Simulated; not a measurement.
**Kohn anomalies in CeS (Fm-3m)**

Aim: see how the phonons of CeS (Fm-3m) along the first symmetry line respond to the electronic smearing.

Program: an electronic-structure code. Level of theory: DFT PBEsol, scalar-relativistic, plane waves, PAW, the trivalent lanthanide norm-conserving with 4f in the core. Results are calculated unless marked as measured.

### Step 1. The structure

The structure is cubic, space group Fm-3m (No. 225). Conventional cell: a = 5.778 Å, b = 5.778 Å, c = 5.778 Å, α = 90.00°, β = 90.00°, γ = 90.00°. Ce has 6 S at 2.89 Å nearest. Nearest to S lie 6 Ce at 2.89 Å. Farther neighbours and most contacts between anions are not listed.

### Step 2. Relaxing cell and atoms

Lattice constant and positions set the bands and the force constants, so the cell is relaxed first.

Contents of input.yaml:

```yaml
crystal:
  lattice:
    - [0.0, 2.889, 2.889]
    - [2.889, 0.0, 2.889]
    - [2.889, 2.889, 0.0]
  atoms:
    - { symbol: Ce, position: [0.0, 0.0, 0.0] }
    - { symbol: S, position: [0.5, 0.5, 0.5] }
kpoints:
  mp_grid: { grid: [10, 10, 10] }
hamiltonian:
  xc: pbesol
  pseudopotentials:
    kind: paw
    paw: { Ce: "pseudopotentials/pbe/nc/lanthanide_3plus/Ce.nc.paw" }
scf:
  occupations: { method: gaussian, width: 0.1 }
output:
  forces: true
  stress: true
  eigenvalues: true
relax:
  adjacent_minimum: "off"
  f_tol: 0.005
  max_steps: 80
  cell: { stress_tol: 0.05 }
```

On the command line:

```console
> dft run input.yaml --threads 4 --pin off --max-ram 8192MiB --backend cpu --events-out ev --progress --plain --runs-dir out
```

Numbers of over 12 decimals in the logs are rounded to 6 here.

What it wrote:

```text
[the first part of the log is left out]
  E_xc         = -317.396137
  E_vxc        = -259.274043  (∫ρ·V_xc dr)
  E_paw        = -584.275009  (= ΣΔE_a)
  E_vpaw       = -5.074214  (= ΣTr[D̂ρ^β])
  E_aug_tail   = 0.000000  (compensation charges beyond the density's cutoff)
  E_ewald      = -1071.127594
  E_core_change = 0.061949  (= ΣΔE_core)
  E_smearing   = -0.005337  (= −TS)
  E_closure    = -0.000000  (closes the sum)
  Σ components = -1859.633960   (vs F -1859.633960, Δ=0.00e0)
--- Forces (eV/Å), atoms counted from 1 ---
  atom   1  Ce    -0.00000000    -0.00000000     0.00000000
  atom   2  S      0.00000000    -0.00000000    -0.00000000
  max |Σ_I F_I| component: 1.74e-29 eV/Å
--- Stress (GPa, compression-positive) ---
       -0.044195      -0.000000      -0.000000
       -0.000000      -0.044195       0.000000
       -0.000000       0.000000      -0.044195
  P = ⅓ Tr σ = -0.0442 GPa (-0.442 kbar)
--- Band table (eV; the first three rows and the last of 47) ---
  k-point 0: bands = ["-23.2740", "-5.9128", "-5.9128", "-5.9128", "-2.1469", "8.9224", "8.9224", "8.9224", "11.8093", "11.8093", "11.8093", "12.7453", "12.7453"]
  k-point 1: bands = ["-23.2680", "-6.0338", "-5.9181", "-5.9181", "-1.9906", "8.4625", "8.6209", "8.6209", "11.9264", "12.0080", "12.0080", "13.2323", "13.2323"]
  k-point 2: bands = ["-23.2525", "-6.3162", "-5.9318", "-5.9318", "-1.6103", "7.5572", "8.0318", "8.0318", "12.1964", "12.5448", "12.5448", "14.4093", "14.4093"]
  k-point 46: bands = ["-23.1920", "-6.4019", "-6.2874", "-6.2851", "-1.5341", "7.2082", "7.8999", "8.0009", "11.8992", "13.6150", "15.1161", "15.6688", "16.0537"]
--- Relaxed structure (3 steps of the walk, 2 accepted, 1 SCFs on fresh bases) ---
  F+E_penalty+E_count = -1859.63395979 eV   max|allowed force component| = 8.152e-30 eV/Å   (the final SCF, on the basis selected at the relaxed cell)
  cell:  # Å, volume = 48.9128 Å³
    - [0, 2.902669, 2.902669]
    - [2.902669, 0, 2.902669]
    - [2.902669, 2.902669, 0]
  atoms:
    - { symbol: Ce, position: [0, 0, 0] }
    - { symbol: S, position: [0.500000, 0.500000, 0.500000] }
```

Wall time 3.1 s (4 threads of Arm Neoverse V2, shared host); peak memory 0.38 GiB.

The files freeze the 4f shell of Ce into the core, so its moment is left out.

Step by step:

```tsv
step	energy less that of the first step (eV)	largest force component (eV/Å)	pressure (GPa)	volume (Å³)
1	0.0000	0.0000	1.27	48.23
2	0.0029	0.0000	-1.74	49.89
3	-0.0026	0.0000	-0.04	48.91
4	-0.0026	0.0000	-0.04	48.91
```

The log counts 1 steps on a newly chosen plane-wave basis, not all of them marked here; energy and pressure can jump at such steps. Relaxation step 2 was tried and not accepted.

```tsv
conventional cell, symmetrised	before	after	change
a (Å)	5.778	5.805	+0.5 %
b (Å)	5.778	5.805	+0.5 %
c (Å)	5.778	5.805	+0.5 %
volume (Å³/atom)	24.11	24.46	+1.4 %
```

Final coordinates:

```xyz
2
Lattice="0.0000 2.9027 2.9027 2.9027 0.0000 2.9027 2.9027 2.9027 0.0000" Properties=species:S:1:pos:R:3 pbc="T T T"
Ce    0.0000    0.0000    0.0000
S     2.9027    2.9027    2.9027
```

Numbers from this step:

* pressure: -0.04419 GPa
* volume per atom: 24.46 Å³
* metallic on mesh: yes
* gap on the k-mesh: 0 eV

The largest force is now zero by symmetry and the largest stress component 0.044 GPa, small enough for phonons.

### Step 3. Wavevectors along a line: Fermi–Dirac smearing of 0.1 eV

The smearing blurs the Fermi surface that screens the phonons; a Fermi–Dirac width is an electronic temperature.

Contents of input.yaml:

```yaml
crystal:
  lattice:
    - [0.0, 2.9026687221, 2.9026687221]
    - [2.9026687221, 0.0, 2.9026687221]
    - [2.9026687221, 2.9026687221, 0.0]
  atoms:
    - { symbol: Ce, position: [0.0, 0.0, 0.0] }
    - { symbol: S, position: [0.5, 0.5, 0.5] }
kpoints:
  mp_grid: { grid: [16, 16, 16] }
hamiltonian:
  xc: pbesol
  pseudopotentials:
    kind: paw
    paw: { Ce: "pseudopotentials/pbe/nc/lanthanide_3plus/Ce.nc.paw" }
scf:
  occupations: { method: fermi_dirac, width: 0.1 }
output:
  eigenvalues: true
phonons:
  method: dfpt
  qpoints:
    - [0, 0, 0]
    - [0.0625, 0.0, 0.0625]
    - [0.1875, 0.0, 0.1875]
    - [0.3125, 0.0, 0.3125]
    - [0.4375, 0.0, 0.4375]
```

What it wrote:

```text
Warning: <dir> the record states the generating functional pbe (its physics header spells it `PBE`), which answers neither for hamiltonian.xc's functional nor for the pbesol family's — results may be inconsistent (PPs are generated against a specific XC)
Ce: read from a norm-conserving record beside PAW files; such a site has no one-centre terms, and under a hybrid no exact exchange with its core (scaled_semilocal), whatever hamiltonian.pseudopotentials.frozen_core_exchange says
[...]
Crystal: 2 atoms, lattice volume = 48.913 Å³
Basis set: ecut = 653.07327 eV, 1837 PW (Γ), exchange–correlation on 72×72×72 points (8 copies of the dense FFT grid, shifted against one another)
Bands: 13, of which v1, the nominal top of the filled ones, is band 9 counted from 1 (8 counted from 0)
Symmetry: 48 space group operations
k-points: 145 of 4096
[...]
SCF iter   1: F=—  HF=-1859.764428 eV  |F-HF|=—  |Δ(HF+E_count)|=         —  Δρ=2.36e-2  dr2=3.77e-1  ethr=3.10e-3  ⟨swp⟩=5.3  Hψ=24164  notcnv=0
automatic band count: the SCF goes on with 17 bands, as 13 were too few: the levels above may hold too much charge
[...]
SCF iter   2: F=—  HF=-1859.677248 eV  |F-HF|=—  |Δ(HF+E_count)|=   8.72e-2  Δρ=1.13e-2  dr2=8.19e-2  ethr=2.22e-3  ⟨swp⟩=2.0  Hψ=3975  notcnv=0  defer=148
[...]
SCF iter   9: F=-1859.650925 eV  HF=-1859.650925 eV  |F-HF|=0.00e0  |Δ(HF+E_count)|=  1.21e-11  Δρ=2.68e-8  dr2=1.65e-13  ethr=1.00e-12  ⟨swp⟩=9.7  Hψ=11588  notcnv=0
SCF 1 converged in 9 iterations: F = -1859.650925 eV  dr2 = 1.65e-13
[...]
NSCF: frozen V_eff on 145 k-points
WARN: eigensolver did not converge in 9 slots of this pass, the one above among them; of largest residual over every band (k=35): 1 band(s) unlocked (lowest unlocked band 16, counted from 0; max residual 6.06e-4 eV among the unlocked bands, 6.06e-4 eV over every band); of lowest unlocked band (k=21): band 16
[...]
DFPT response loops at q = (0, 0, 0) (fractional): preconditioner auto → Kerker (q_TF=auto, 2.288 Å⁻¹) (partly filled bands, converged f_vac=0.000); β = 1.00, the filter's whole step (`scf.mixing.beta` (0.50) is not read by the response loops under this deck's `scf.mixing.preconditioner`; to damp them name `kerker` or `kerker_dos`, under which they read `scf.mixing.beta`, and type it under 1.00, their step now; both keys bind the ground state too); Broyden in place of MSR1
[...]
SCF converged after 9 iterations
Free energy (F): -1859.650925 eV
[...]
Internal energy: -1859.622298 eV  (E = F + TS)
E sigma→0 (E₀):  -1859.636611 eV
Entropy (-TS):   -0.028627 eV (-14.314 meV/atom)
Fermi energy:    11.999361 eV
[...]
--- Band table (eV; the first three rows and the last of 145) ---
  k-point 0: bands = [... 5 lower, 8.9226, 8.9226, 8.9226, 11.8092, 11.8092, 11.8092, 12.7450, 12.7450, ... 4 higher]
  k-point 1: bands = [... 5 lower, 8.7265, 8.7944, 8.7944, 11.8613, 11.8895, 11.8895, 12.9435, 12.9435, ... 4 higher]
  k-point 2: bands = [... 5 lower, 8.2518, 8.4825, 8.4825, 11.9787, 12.1130, 12.1130, 13.4797, 13.4797, ... 4 higher]
  k-point 144: bands = [... 5 lower, 7.0823, 7.9278, 7.9278, 12.7358, 12.7358, 15.2791, 15.5156, 16.0557, ... 4 higher]
--- Phonons (Γ-DFPT): 2 representative perturbations + reference (Σ response iterations 6) ---
  ASR residual: 1.589e-4 → 0.000e0 eV/Å²; symmetrization residual: 3.103e-7 eV/Å²
  ASR residual per site (eV/Å²): 1.59e-4 6.37e-5
  Γ frequencies (cm⁻¹): 0.00 0.00 0.00 264.33 264.33 264.33
  non-analytic LO–TO correction: not included (Born effective charges unavailable; polar crystals: no LO–TO splitting at Γ)
--- Phonons (arbitrary-q DFPT): 5 explicit q-points ---
  q = [0, 0, 0] (of the zone-centre solve; hermiticity 9.26e-8, symmetrization 5.18e-14): -0.00 0.00 0.00 264.33 264.33 264.33
  q = [0.0625, 0, 0.0625] (4 solved perturbations in 3616 linear systems a pass and spin channel, the states on 1160 of 4096 k-point pairs; hermiticity 1.14e-7, symmetrization 8.81e-12): 12.69 12.69 42.91 263.95 263.95 266.56
[...]
sum rule: each row above includes the acoustic sum rule's correction from the zone centre's row sums; it moved no ω² by more than (0.73 cm⁻¹)²
```

Run time: 5.2 min. Hardware: 4 threads; peak memory 3.2 GiB.

Each wavevector solved by linear response. Frequency against |q| along the line:

```tsv
|q| along the line (Å⁻¹)	mode 1 = mode 2 (cm⁻¹)	mode 3 (cm⁻¹)	mode 4 = mode 5 (cm⁻¹)	mode 6 (cm⁻¹)
0.000	0	0	264	264
0.135	12.7	42.9	264	267
0.406	40.2	98.2	260	272
0.676	64.9	96.7	255	269
0.947	77.5	84.0	256	260
```

### Step 4. Phonons along a line: Fermi–Dirac smearing of 0.25 eV

The smearing blurs the Fermi surface that screens the phonons; a Fermi–Dirac width is an electronic temperature.

input.yaml, as its differences from that of step 3:

```diff
@@ -16,3 +16,3 @@
 scf:
-  occupations: { method: fermi_dirac, width: 0.1 }
+  occupations: { method: fermi_dirac, width: 0.25 }
 output:
```

Wider smearing eases the sum over k-points of a metal but moves the result away from its zero-temperature value.

What it wrote:

```text
[...]
band count auto-derived: 14, from the close of a first SCF at 13 (N_el = 17.0; filled up to band 9; 13 by the electrons, moments and atoms)
[...]
Crystal: 2 atoms, lattice volume = 48.913 Å³
Basis set: ecut = 653.07327 eV, 1837 PW (Γ), exchange–correlation on 72×72×72 points (8 copies of the dense FFT grid, shifted against one another)
Bands: 13, of which v1, the nominal top of the filled ones, is band 9 counted from 1 (8 counted from 0)
[... 1 set-up line as in the run before ...]
k-points: 145 of 4096
[...]
SCF iter   1: F=—  HF=-1859.840425 eV  |F-HF|=—  |Δ(HF+E_count)|=         —  Δρ=2.35e-2  dr2=3.74e-1  ethr=3.10e-3  ⟨swp⟩=5.0  Hψ=10275  notcnv=0
[...]
SCF iter   7: F=-1859.725756 eV  HF=-1859.725756 eV  |F-HF|=1.97e-9  |Δ(HF+E_count)|=   4.28e-8  Δρ=2.56e-6  dr2=1.93e-9  ethr=3.77e-10  ⟨swp⟩=1.0  Hψ=5088  notcnv=0
SCF 1, on 13 bands, converged in 7 iterations: F = -1859.725756 eV; the run's SCF on all bands comes behind
[...]
Bands: 14, of which v1, the nominal top of the filled ones, is band 9 counted from 1 (8 counted from 0)
[...]
iter 1 solved again at ethr=2.01e-6 eV; its pass at ethr=3.10e-3 eV (dr2=3.41e-4 eV) is discarded
SCF iter   1: F=—  HF=-1859.725763 eV  |F-HF|=—  |Δ(HF+E_count)|=         —  Δρ=2.69e-6  dr2=2.12e-9  ethr=2.01e-6  ⟨swp⟩=2.9  Hψ=31535  notcnv=0
[...]
eigensolver tolerance schedule: the retry pair's looser diagonalisation over-reported the residual by 160522.13 of it (diagonalisation noise at an unbounded share of the residual, at the tolerance the schedule requests for it); recorded, not acted on — ethr = c·dr2/N_el stays at c = 1.0e-1
[...]
SCF iter   2: F=—  HF=-1859.725763 eV  |F-HF|=—  |Δ(HF+E_count)|=   2.07e-7  Δρ=1.95e-6  dr2=1.07e-9  ethr=1.25e-11  ⟨swp⟩=3.8  Hψ=6529  notcnv=0
[...]
SCF iter   4: F=-1859.725763 eV  HF=-1859.725763 eV  |F-HF|=1.14e-12  |Δ(HF+E_count)|=  2.03e-10  Δρ=9.57e-8  dr2=2.42e-12  ethr=1.00e-12  ⟨swp⟩=6.0  Hψ=13887  notcnv=0
SCF 2 converged in 4 iterations: F = -1859.725763 eV  dr2 = 2.42e-12
[...]
SCF converged after 11 iterations (7 of them on 13 bands)
Free energy (F): -1859.725763 eV
[...]
Internal energy: -1859.549794 eV  (E = F + TS)
E sigma→0 (E₀):  -1859.637778 eV
Entropy (-TS):   -0.175969 eV (-87.985 meV/atom)
Fermi energy:    11.965499 eV
[...]
--- Band table (eV; the first three rows and the last of 145) ---
  k-point 0: bands = [... 5 lower, 8.9231, 8.9231, 8.9231, 11.8109, 11.8109, 11.8109, 12.7475, 12.7475, ... 6 higher]
  k-point 1: bands = [... 5 lower, 8.7271, 8.7951, 8.7951, 11.8629, 11.8912, 11.8912, 12.9459, 12.9459, ... 6 higher]
  k-point 2: bands = [... 5 lower, 8.2524, 8.4832, 8.4832, 11.9802, 12.1148, 12.1148, 13.4821, 13.4821, ... 6 higher]
  k-point 144: bands = [... 5 lower, 7.0830, 7.9287, 7.9287, 12.7373, 12.7373, 15.2822, 15.5180, 16.0592, ... 6 higher]
[...]
ASR residual: 5.084e-4 → 0.000e0 eV/Å²; symmetrization residual: 6.137e-7 eV/Å²
  ASR residual per site (eV/Å²): 5.08e-4 4.49e-5
  Γ frequencies (cm⁻¹): 0.00 0.00 0.00 259.82 259.82 259.82
[...]
--- Phonons (arbitrary-q DFPT): 5 explicit q-points ---
[...]
```

Wall time 6 min (4 threads); peak memory 3.5 GiB; 24 min of CPU time.

Each wavevector solved by linear response. The frequency by |q| along the line:

```tsv
|q| along the line (Å⁻¹)	mode 1 = mode 2 (cm⁻¹)	mode 3 (cm⁻¹)	mode 4 = mode 5 (cm⁻¹)	mode 6 (cm⁻¹)
0.000	0	0	260	260
0.135	13.1	42.9	259	262
0.406	40.1	98.6	256	270
0.676	63.4	98.1	252	267
0.947	74.9	81.0	253	258
```

Against step 3 (now smearing width 0.25 eV), the free energy moves by -37.4 meV an atom.

### Step 5. Phonons along a line: Fermi–Dirac smearing of 0.04 eV

Each wavevector is solved by itself, so no interpolation smooths a dip of the branch.

input.yaml, as its differences from that of step 4:

```diff
@@ -16,3 +16,3 @@
 scf:
-  occupations: { method: fermi_dirac, width: 0.25 }
+  occupations: { method: fermi_dirac, width: 0.04 }
 output:
```

Narrower smearing comes nearer the zero-temperature value but asks more of the mesh.

What it wrote:

```text
[...]
Crystal: 2 atoms, lattice volume = 48.913 Å³
Basis set: ecut = 653.07327 eV, 1837 PW (Γ), exchange–correlation on 72×72×72 points (8 copies of the dense FFT grid, shifted against one another)
Bands: 13, of which v1, the nominal top of the filled ones, is band 9 counted from 1 (8 counted from 0)
[... 1 set-up line as in the run before ...]
k-points: 145 of 4096
[...]
SCF iter   1: F=—  HF=-1859.752191 eV  |F-HF|=—  |Δ(HF+E_count)|=         —  Δρ=2.34e-2  dr2=3.69e-1  ethr=3.10e-3  ⟨swp⟩=5.7  Hψ=10993  notcnv=0
[...]
SCF iter   9: F=-1859.639080 eV  HF=-1859.639080 eV  |F-HF|=1.14e-12  |Δ(HF+E_count)|=  1.68e-11  Δρ=2.27e-8  dr2=1.01e-13  ethr=1.00e-12  ⟨swp⟩=5.8  Hψ=7829  notcnv=0
SCF 1 converged in 9 iterations: F = -1859.639080 eV  dr2 = 1.01e-13
[...]
SCF converged after 9 iterations
Free energy (F): -1859.639080 eV
[...]
Internal energy: -1859.634614 eV  (E = F + TS)
E sigma→0 (E₀):  -1859.636847 eV
Entropy (-TS):   -0.004466 eV (-2.233 meV/atom)
Fermi energy:    12.003170 eV
[...]
--- Band table (eV; the first three rows and the last of 145) ---
  k-point 0: bands = [... 5 lower, 8.9224, 8.9224, 8.9224, 11.8090, 11.8090, 11.8090, 12.7447, 12.7447]
  k-point 1: bands = [... 5 lower, 8.7264, 8.7943, 8.7943, 11.8610, 11.8892, 11.8892, 12.9432, 12.9432]
  k-point 2: bands = [... 5 lower, 8.2517, 8.4824, 8.4824, 11.9785, 12.1127, 12.1127, 13.4794, 13.4794]
  k-point 144: bands = [... 5 lower, 7.0822, 7.9276, 7.9276, 12.7356, 12.7356, 15.2787, 15.5153, 16.0553]
[...]
ASR residual: 4.941e-5 → 0.000e0 eV/Å²; symmetrization residual: 2.507e-7 eV/Å²
  ASR residual per site (eV/Å²): 4.94e-5 2.13e-5
  Γ frequencies (cm⁻¹): 0.00 0.00 0.00 265.23 265.23 265.23
[...]
--- Phonons (arbitrary-q DFPT): 5 explicit q-points ---
[...]
```

Elapsed: 4.9 min, on 4 threads; peak memory 2.8 GiB.

Each wavevector solved by linear response. Frequency against |q| along the line:

```tsv
|q| along the line (Å⁻¹)	mode 1 = mode 2 (cm⁻¹)	mode 3 (cm⁻¹)	mode 4 = mode 5 (cm⁻¹)	mode 6 (cm⁻¹)
0.000	0	0	265	265
0.135	12.6	43.0	265	268
0.406	39.8	97.0	260	271
0.676	65.0	95.9	256	269
0.947	78.0	86.2	257	261
```

Against step 3 (now smearing width 0.04 eV), the free energy moves by +5.9 meV an atom.

### Step 6. Phonons along a line: Methfessel–Paxton smearing of 0.2 eV

The smearing blurs the Fermi surface that screens the phonons; a Methfessel–Paxton width blurs it less than a thermal one.

input.yaml, as its differences from that of step 5:

```diff
@@ -16,3 +16,3 @@
 scf:
-  occupations: { method: fermi_dirac, width: 0.04 }
+  occupations: { method: methfessel_paxton, width: 0.2 }
 output:
```

What it wrote:

```text
[...]
Crystal: 2 atoms, lattice volume = 48.913 Å³
Basis set: ecut = 653.07327 eV, 1837 PW (Γ), exchange–correlation on 72×72×72 points (8 copies of the dense FFT grid, shifted against one another)
Bands: 13, of which v1, the nominal top of the filled ones, is band 9 counted from 1 (8 counted from 0)
[... 1 set-up line as in the run before ...]
k-points: 145 of 4096
[...]
SCF iter   1: F=—  HF=-1859.750052 eV  |F-HF|=—  |Δ(HF+E_count)|=         —  Δρ=2.36e-2  dr2=3.77e-1  ethr=3.10e-3  ⟨swp⟩=5.1  Hψ=23827  notcnv=0
[...]
SCF iter   9: F=-1859.636746 eV  HF=-1859.636746 eV  |F-HF|=0.00e0  |Δ(HF+E_count)|=  2.09e-11  S|Δr|=    0.00e0  Δρ=3.01e-8  dr2=1.99e-13  ethr=1.00e-12  ⟨swp⟩=10.6  Hψ=13130  notcnv=0
SCF 1 converged in 9 iterations: F = -1859.636746 eV  dr2 = 1.99e-13
[...]
SCF converged after 9 iterations
Stability not checked: this state was not tested for a lower state beside it, because cold or Methfessel-Paxton smearing, or corrected tetrahedra, fill the levels in a way that the test cannot read (fill_not_monotonic; see scf.lower_state_search)
Free energy (F): -1859.636746 eV
[...]
Internal energy: -1859.637542 eV  (E = F + TS)
E sigma→0 (E₀):  -1859.636945 eV
Entropy (-TS):   0.000796 eV (0.398 meV/atom)
Fermi energy:    12.005688 eV
[...]
--- Band table (eV; the first three rows and the last of 145) ---
  k-point 0: bands = [... 5 lower, 8.9224, 8.9224, 8.9224, 11.8089, 11.8089, 11.8089, 12.7446, 12.7446, ... 4 higher]
  k-point 1: bands = [... 5 lower, 8.7264, 8.7943, 8.7943, 11.8610, 11.8892, 11.8892, 12.9431, 12.9431, ... 4 higher]
  k-point 2: bands = [... 5 lower, 8.2517, 8.4823, 8.4823, 11.9784, 12.1127, 12.1127, 13.4793, 13.4793, ... 4 higher]
  k-point 144: bands = [... 5 lower, 7.0821, 7.9276, 7.9276, 12.7356, 12.7356, 15.2786, 15.5152, 16.0551, ... 4 higher]
[...]
ASR residual: 2.557e-5 → 0.000e0 eV/Å²; symmetrization residual: 5.024e-7 eV/Å²
  ASR residual per site (eV/Å²): 2.27e-5 2.56e-5
  Γ frequencies (cm⁻¹): 0.00 0.00 0.00 265.30 265.30 265.30
[...]
--- Phonons (arbitrary-q DFPT): 5 explicit q-points ---
[...]
```

Run time: 5.3 min. Hardware: 4 threads; peak memory 3.2 GiB.

Each wavevector solved by linear response. Frequency against |q| along the line:

```tsv
|q| along the line (Å⁻¹)	mode 1 = mode 2 (cm⁻¹)	mode 3 (cm⁻¹)	mode 4 = mode 5 (cm⁻¹)	mode 6 (cm⁻¹)
0.000	0	0	265	265
0.135	12.4	42.9	265	268
0.406	40.1	98.0	260	272
0.676	65.1	97.2	256	269
0.947	78.0	86.8	257	261
```

Against step 3 (now occupations Methfessel-Paxton and smearing width 0.2 eV), the free energy moves by +7.1 meV an atom.

### Step 7. Smearing and the soft branch

Lowest frequency against |q| along the line:

```tsv
|q| along the line (Å⁻¹)	fermi dirac 0.1 eV, k 16x16x16 (cm⁻¹)	fermi dirac 0.25 eV, k 16x16x16 (cm⁻¹)	fermi dirac 0.04 eV, k 16x16x16 (cm⁻¹)	methfessel paxton 0.2 eV, k 16x16x16 (cm⁻¹)
0.000	0	0	0	0
0.135	12.7	13.1	12.6	12.4
0.406	40.2	40.1	39.8	40.1
0.676	64.9	63.4	65.0	65.1
0.947	77.5	74.9	78.0	78.0
```

### Step 8. Results

* phonon run of the rows without a label of their own: PBEsol, k 16×16×16
* lowest branch at the last solved point, Fermi–Dirac 0.1 eV: 77.5 cm⁻¹ at |q| = 0.947 Å⁻¹
* lowest branch at the last solved point, Fermi–Dirac 0.25 eV: 74.9 cm⁻¹ at |q| = 0.947 Å⁻¹
* lowest branch at the last solved point, Fermi–Dirac 0.04 eV: 78.0 cm⁻¹ at |q| = 0.947 Å⁻¹
* lowest branch at the last solved point, Methfessel–Paxton 0.2 eV: 78.0 cm⁻¹ at |q| = 0.947 Å⁻¹

What this shows: No branch softens by more than 4 % of the top frequency as the smearing narrows, so no anomaly that hangs on the smearing shows at these points. The line holds 5 wavevectors, so a narrow dip between them would be missed. Between Fermi–Dirac 0.25 eV and Fermi–Dirac 0.04 eV the largest change, with modes counted by rank of frequency, is in mode 4 at |q| = 0.135 Å⁻¹, from 259 to 265 cm⁻¹. Where branches cross, a count by rank can hide a softening. At the narrowest width the k mesh may not resolve the Fermi surface, so part of the change can be mesh noise. The 4f shell is frozen in the core as a trivalent ion, so 4f moments, their disorder scattering and any valence change are absent. In some cerium compounds the valence is mixed, which this core cannot show.

[Logs are printed without paths, hosts, clocks, repeated set-up lines and the standing remarks that a program may print on its own settings, such as how far it seeks lower states.]

[Hosts, paths, dates, database ids (printed as entryN), source tags and the programs' standing remarks are cut or masked in the printed files.]
